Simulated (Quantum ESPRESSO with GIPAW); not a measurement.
# LiAlH4: how strain moves the 27Al line

GIPAW runs (PBEsol, plane-wave PAW from pslibrary 1.0.0 recipes, cutoffs 55 and 330 Ry, one 6×6×6 mesh for all shielding runs; Quantum ESPRESSO with GIPAW, a patched development version; no spin-orbit coupling, no macroscopic shape term) on LiAlH4, space group I4_1/a before straining. The cell below is strained equally along all axes, and the atoms are relaxed in pw.x at each strain, zero included.

```
CELL_PARAMETERS angstrom
-2.28788 2.28788 5.10906
2.28788 -2.28788 5.10906
2.28788 2.28788 -5.10906
ATOMIC_POSITIONS crystal
Al 0.00000 0.00000 0.00000
Al 0.75000 0.25000 0.50000
Li 0.50000 0.50000 0.00000
Li 0.25000 0.75000 0.50000
H 0.49050 0.91038 0.07045
H 0.83994 0.42005 0.92955
H 0.66038 0.08994 0.91989
H 0.17005 0.74050 0.08011
H 0.25950 0.33962 0.42955
H 0.91006 0.82995 0.57045
H 0.08962 0.16006 0.58011
H 0.57995 0.50950 0.41989
```

The cell is a computed entry of the Materials Project; it need not be the form that is stable at ambient conditions.

The bonds are those of Al (atom 1; AlH4). One row is withheld.

| strain (%) | mean bond (Å) | σ_iso Al (ppm) | σ_iso Li (ppm) | σ_iso H (ppm) | span Al (ppm) |
| --- | --- | --- | --- | --- | --- |
| -2 | 1.6524 | 504.96 | 87.451 | 21.511 | 17.1 |
| -1.5 | 1.6539 | 503.03 | 87.474 | 21.559 | 17.7 |
| -1 | 1.6553 | ? | ? | ? | ? |
| 0 | 1.6581 | 497.25 | 87.546 | 21.701 | 19.5 |
| +0.5 | 1.6588 | 495.45 | 87.582 | 21.751 | 20.2 |
| +1 | 1.6601 | 493.69 | 87.613 | 21.796 | 20.7 |
| +2 | 1.6624 | 490.23 | 87.681 | 21.888 | 21.9 |

**Task.** Fit σ_iso of Al against strain, judge whether a straight line is enough, and predict the withheld row at -1 %.

1. With n = 6: Σx = 0.000, Σy = 2984.61, Σx² = 11.5000, Σxy = -42.590.

2. Slope b = (nΣxy − ΣxΣy)/(nΣx² − (Σx)²) = -3.70 ppm per %, intercept a = (Σy − bΣx)/n = 497.44 ppm.

3. Residuals (run less line), in the order of the table: +0.12, +0.04, -0.19, -0.13, -0.04, +0.20 ppm. They bend in one sense; the largest is 1.4 % of the range of σ, so a line serves for most purposes and a parabola takes up the rest: σ = 497.28 − 3.687 x + 0.083 x², with residuals of 0.04 ppm or less.

4. At -1 % (inside the fitted range) the line gives 501.14 ppm and the parabola 501.05 ppm.

5. The run gives:

| strain (%) | mean bond (Å) | σ_iso Al (ppm) | σ_iso Li (ppm) | σ_iso H (ppm) | span Al (ppm) |
| --- | --- | --- | --- | --- | --- |
| -1 | 1.6553 | 501.12 | 87.498 | 21.606 | 18.3 |

Prediction less run: the line misses by +0.02 ppm, the parabola by -0.07 ppm. By the parabola, a strain of +1 % changes σ of Al by -3.60 ppm and one of −1 % by +3.77 ppm; the mean slope is -3.70 ppm per %, or 15 ppm for 0.01 Å of mean bond length. The shift moves the opposite way, scaled by the slope of a reference line. Over the table σ of Li goes from 87.45 to 87.68 ppm. Over the table σ of H goes from 21.51 to 21.89 ppm. Zero strain is the database's lattice with relaxed atoms, not this functional's rest cell, and neither cutoff nor mesh was tested for the slopes. The omitted shape term, common to all sites, changes with strain too. This build of gipaw.x prints that it is not audited and that its numbers are no references by themselves. The relaxations ran on cheaper settings and stop at small residual forces, which adds noise that small residuals can't be told from. 27Al is quadrupolar, so a real line also moves with the field gradient, which is not computed here. pw.x warned of eigenvalues not converged in some cycles of these runs, which then met the threshold.

Measured cost of this study's runs, whether or not they are used above (PBEsol, LiAlH4, 12 atoms), on shared hosts:

| program | run | k-mesh | cutoff | hardware | runs | wall time |
| --- | --- | --- | --- | --- | --- | --- |
| Quantum ESPRESSO's pw.x | SCF | 6×6×6 | 55 Ry | 4 MPI ranks of Arm Neoverse V1 | 1 | 26 s |
| Quantum ESPRESSO's pw.x | relaxation of atoms | 5×5×5 | 50 Ry | 4 MPI ranks of Arm Neoverse V1 | 1 | 73 s |
| Quantum ESPRESSO's pw.x | SCF | 6×6×6 | 55 Ry | 4 MPI ranks of Intel Xeon Platinum 8375C at 2.90GHz (Ice Lake) | 7 | 30 to 50 s each |
| Quantum ESPRESSO's gipaw.x | NMR shieldings | 6×6×6 | 55 Ry | 4 MPI ranks of Intel Xeon Platinum 8375C at 2.90GHz (Ice Lake) | 7 | 6.4 to 10 min each |
| Quantum ESPRESSO's pw.x | relaxation of atoms | 6×6×6 | 50 Ry | 4 MPI ranks of Intel Xeon Platinum 8375C at 2.90GHz (Ice Lake) | 6 | 97 s to 2.3 min each |

Each time is that of one step. Some steps read the files of earlier runs, which need not all be listed here.

[Banner, clock, file and message-heading lines were taken out of the pw.x and gipaw.x logs.]

[Logs are printed without paths, hosts, clocks, repeated set-up lines and the standing remarks that a program may print on its own settings, such as how far it seeks lower states.]

[Hosts, paths, dates, database ids (printed as entryN), source tags and the programs' standing remarks are cut or masked in the printed files.]

[This study's Quantum ESPRESSO runs used a patched development version (8.0dev).]
